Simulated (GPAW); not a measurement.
**LiF (Griceite): convergence and level of theory in optics**

Aim: to see which settings the spectrum of LiF (Griceite) depends on, and what each costs.

Method: DFT, PBE, plane-wave PAW (GPAW data sets), scalar-relativistic, RPA, optical limit, in GPAW 26.7.0.

### 1. The structure

It takes space group Fm-3m (No. 225, cubic). Conventional cell: a = 4.028 Å, b = 4.028 Å, c = 4.028 Å, α = 90.00°, β = 90.00°, γ = 90.00°. Nearest to F lie 6 Li at 2.01 Å. Nearest to Li lie 6 F at 2.01 Å. Farther neighbours and most contacts between anions are not listed.

Coordinates:

```
F Li
1.0
     0.00000    2.01400    2.01400
     2.01400    0.00000    2.01400
     2.01400    2.01400    0.00000
F Li
1 1
Direct
  0.50000 0.50000 0.50000
  0.00000 0.00000 0.00000
```

### 2. Bands for the response

At the fixed density, many empty bands are solved on the mesh of the response, since the spectrum sums over them.

This step: DFT, PBE, plane-wave PAW (GPAW data sets), scalar-relativistic, bands at fixed density (GPAW 26.7.0).

Input file nscf.py:

```python
from ase.dft.bandgap import bandgap
from gpaw import GPAW, FermiDirac

calc = GPAW('gs.gpw').fixed_density(kpts={'size': (17, 17, 17), 'gamma': True}, nbands=23, convergence={'bands': 17},
                                    occupations=FermiDirac(0.001), txt='nscf.txt')
print('gap (eV)', bandgap(calc, output=None)[0])
print('direct gap (eV)', bandgap(calc, direct=True, output=None)[0])
print('top band over the Fermi level (eV)', min(calc.get_eigenvalues(kpt=k)[16] for k in range(len(calc.get_ibz_k_points()))) - calc.get_fermi_level())
calc.write('full.gpw', mode='all')
```

Run with:

```console
OMP_NUM_THREADS=1 python nscf.py
```

Numbers of over 12 decimals in the logs are rounded to 6 here.

Log:

```text
Diagonalizing LCAO Hamiltonian
Converting LCAO to pw mode
convergence criteria:
- Maximum integral of absolute [eigenst]ate change: 4e-08 eV^2 / valence electron
maximum number of iterations: 150

SCF iterations
|iter     |      energy | eigst |  dens |
|iter:   1||             | +3.20 |       |
|iter:   2||             | +1.48 |       |
|iter:   3||             | -1.00 |       |
|iter:   4||             | -2.71 |       |
|iter:   5||             | -4.67 |       |
|iter:   6||             | -6.07 |       |
|iter:   7||             | -7.41c|       |
SCF steps: 7
  __  _  _
 | _ |_)|_||  |
 |__||  | ||/\| - 26.7.0

Versions:
  Python: 3.12.14
  ASE:    3.29.0
  Numpy:  2.5.5
  Scipy:  1.18.1
  Libxc:  7.0.0

Input parameters:
  mode=PW(ecut=550.0),
  convergence={'bands': 17},
  gpts=array([16, 16, 16]),
  kpts=MonkhorstPack(size=(17, 17, 17), gamma=True),
  maxiter=150,
  nbands=23,
  occupations=Occupations(name='fermi-dirac', width=0.001, fixmagmom=False),
  parallel={},
  xc=XC(name='PBE')

--- standard output ---
gap (eV) 9.065491
direct gap (eV) 9.069434
top band over the Fermi level (eV) 39.666154
```

It took 36 s on 1 thread of Arm Neoverse N1, shared host; peak memory 0.17 GiB.

Numbers from this step:

| Property | Result |
| --- | --- |
| gap on the k-mesh | 9.065 eV |
| direct gap on the mesh | 9.069 eV |

### 3. Dielectric function, RPA

Local fields let the induced charge screen the field inside the cell, which as a rule lowers ε, most along directions where the density is uneven.

This step: DFT, PBE, plane-wave PAW (GPAW data sets), scalar-relativistic, RPA, optical limit (GPAW 26.7.0).

Input file df.py:

```python
from gpaw.response.df import DielectricFunction

df = DielectricFunction('full.gpw', frequencies={'type': 'nonlinear', 'domega0': 0.03, 'omega2': 8},
                        ecut=70,
                        eta=0.12,
                        nbands=17,
                        txt='df.txt')
for direction in ['x']:
    df.get_dielectric_function(xc='RPA', direction=direction, filename=f'df_{direction}.csv')
```

Run with:

```console
OMP_NUM_THREADS=1 python df.py
```

Log:

```text
Using integrator: PointIntegrator
NonLinearFrequencyDescriptor(from 0.000 to 72.254 eV, 509 points)
Nonperiodic BCs:  [False False False]
Using integrator: PointIntegrator
NonLinearFrequencyDescriptor(from 0.000 to 72.254 eV, 509 points)
Nonperiodic BCs:  [False False False]

Calculating chi0 body with:
    Ground state adapter containing:
    Number of spins: 1
    Number of kpoints: 4913
    Number of irreducible kpoints: 165
    Number of completely occupied states: 4
    Number of partially occupied states: 4

    Linear response parametrization:
    q_c: [0.0, 0.0, 0.0]
[...]
Calculating chi0 optical extensions with:
    Ground state adapter containing:
    Number of spins: 1
    Number of kpoints: 4913
    Number of irreducible kpoints: 165
    Number of completely occupied states: 4
    Number of partially occupied states: 4

    Linear response parametrization:
    Number of frequency points: 509
    Planewave cutoff: 70.0
    Number of bands: 17
    Number of planewaves: 15
    Broadening (eta): 0.12
Integrating chi0 head and wings.

Symmetries of q_c:
    Direct symmetries (Uq -> q): 48
    Indirect symmetries (TUq -> q): 0
In total 48 allowed symmetries.

165 groups of equivalent kpoints. 96.641563% reduction.

Integral kind: spectral function wings
```

It took 7.2 s on 1 thread; peak memory 0.18 GiB.

Read-outs, printed or worked out from the files:

```
electronic dielectric constant ε∞, mean over x, y and z (by symmetry where fewer were run) : 1.930
main peak of Im epsilon, first axis                                                        : 11.11 eV
```

Values under the direct gap are tails of Lorentzian lines. The Im ε, E ∥ x by photon energy; read off at these points:

```
photon energy (eV)  Im ε, E ∥ x
              0.00            0
              0.50       5.1e-4
              1.00      0.00102
              1.50      0.00156
              2.00      0.00213
              2.50      0.00274
              3.00      0.00342
              3.50      0.00418
              4.00      0.00505
              4.50      0.00607
              5.00      0.00729
              5.50      0.00880
              6.00       0.0107
              6.50       0.0133
              7.00       0.0168
              7.50       0.0220
              8.00       0.0309
              8.50       0.0496
              9.00        0.143
              9.50        0.544
             10.00        0.783
             10.50         1.19
             11.00         2.26
             11.10         2.50
             11.50         2.38
             12.00         2.03
             12.50         1.75
             13.00         1.30
             13.50         1.17
```

The Im ε, E ∥ x has its highest peak at 11.1 eV. 

### 4. ALDA kernel with scissors of 2 eV

The adiabatic LDA kernel adds short-range exchange and correlation to the response; in crystals it binds no excitons.

This step: DFT, PBE, plane-wave PAW (GPAW data sets), scalar-relativistic, linear-response TDDFT with the ALDA kernel, optical limit (GPAW 26.7.0).

df.py, as its differences from that of step 3:

```diff
@@ -6,4 +6,5 @@
                         nbands=17,
+                        eshift=2,
                         txt='df.txt')
 for direction in ['x']:
-    df.get_dielectric_function(xc='RPA', direction=direction, filename=f'df_{direction}.csv')
+    df.get_dielectric_function(xc='ALDA', direction=direction, filename=f'df_{direction}.csv')
```

Run with:

```console
OMP_NUM_THREADS=1 python df.py
```

Log:

```text
Using integrator: PointIntegrator
NonLinearFrequencyDescriptor(from 0.000 to 72.254 eV, 509 points)
Nonperiodic BCs:  [False False False]
Using integrator: PointIntegrator
NonLinearFrequencyDescriptor(from 0.000 to 72.254 eV, 509 points)
Nonperiodic BCs:  [False False False]

Calculating chi0 body with:
    Ground state adapter containing:
    Number of spins: 1
    Number of kpoints: 4913
    Number of irreducible kpoints: 165
    Number of completely occupied states: 4
    Number of partially occupied states: 4

    Linear response parametrization:
    q_c: [0.0, 0.0, 0.0]
[...]
Calculating chi0 optical extensions with:
    Ground state adapter containing:
    Number of spins: 1
    Number of kpoints: 4913
    Number of irreducible kpoints: 165
    Number of completely occupied states: 4
    Number of partially occupied states: 4

    Linear response parametrization:
    Number of frequency points: 509
    Planewave cutoff: 70.0
    Number of bands: 17
    Number of planewaves: 15
    Broadening (eta): 0.12
Integrating chi0 head and wings.

Symmetries of q_c:
    Direct symmetries (Uq -> q): 48
    Indirect symmetries (TUq -> q): 0
In total 48 allowed symmetries.

165 groups of equivalent kpoints. 96.641563% reduction.

Integral kind: spectral function wings
```

Run time: 7.7 s. Hardware: 1 thread; peak memory 0.23 GiB.

This step gave:

* electronic dielectric constant ε∞, mean over x, y and z (by symmetry where fewer were run): 1.859
* main peak of Im epsilon, first axis: 13.12 eV

The Im ε has structure finer than the step of the table below, so its rows give means over 0.5 eV, whole bins alone (the curve runs from 0 to 14.0 eV). Peaks (eV: height): base run 11.10: 2.51; ALDA kernel with scissors of 2 eV 13.08: 2.49.

The runs together. Im ε against photon energy; means over each step:

```
photon energy (eV)  base run  ALDA kernel with scissors of 2 eV
               0.5    5.1e-4                             3.4e-4
               1.0   0.00102                             6.9e-4
               1.5   0.00156                            0.00105
               2.0   0.00213                            0.00142
               2.5   0.00275                            0.00181
               3.0   0.00342                            0.00223
               3.5   0.00418                            0.00268
               4.0   0.00505                            0.00318
               4.5   0.00608                            0.00373
               5.0   0.00730                            0.00436
               5.5   0.00882                            0.00508
               6.0    0.0107                            0.00592
               6.5    0.0133                            0.00691
               7.0    0.0169                            0.00812
               7.5    0.0222                            0.00962
               8.0    0.0313                             0.0115
               8.5    0.0514                             0.0141
               9.0     0.171                             0.0177
               9.5     0.524                             0.0230
              10.0     0.840                             0.0322
              10.5      1.23                             0.0523
              11.0      2.09                              0.172
              11.5      2.26                              0.524
              12.0      1.96                              0.836
              12.5      1.64                               1.23
              13.0      1.32                               2.10
              13.5      1.18                               2.29
```

ε∞ goes from 1.93 to 1.86, at about the same cost with the bands' step included (this step alone took 7.7 s, against 7.2 s). Kernel and scissors change together here, so their effects are mixed.

### 5. What came out

```yaml
electronic_dielectric_constant_eps_infinity_mean_over_x_y_and_z_by_symmetry_where_fewer_were_run_rpa: 1.93
main_peak_of_im_epsilon_first_axis: 11.1 eV
```

What this shows: ε∞ moves in “ALDA kernel with scissors of 2 eV” (-4 %). On the mesh the gap is 9.07 eV and the least direct gap 9.07 eV. In the base spectrum excitons and phonon-assisted transitions are missing; PBE gaps are as a rule too small, which pulls the onset down and ε∞ up. The sum runs over mesh points, so small or evenly spaced maxima can still be ripples of the mesh. In this version of GPAW the matrix elements of the optical limit are incomplete, which can lower ε − 1 by up to a tenth where first-row anions or d states rule, and shift it by more in d metals.

[Machine, clock and banner lines and Python warnings are left out of the logs.]

[Logs are printed without paths, hosts, clocks, repeated set-up lines and the standing remarks that a program may print on its own settings, such as how far it seeks lower states.]

[Hosts, paths, dates, database ids (printed as entryN), source tags and the programs' standing remarks are cut or masked in the printed files.]
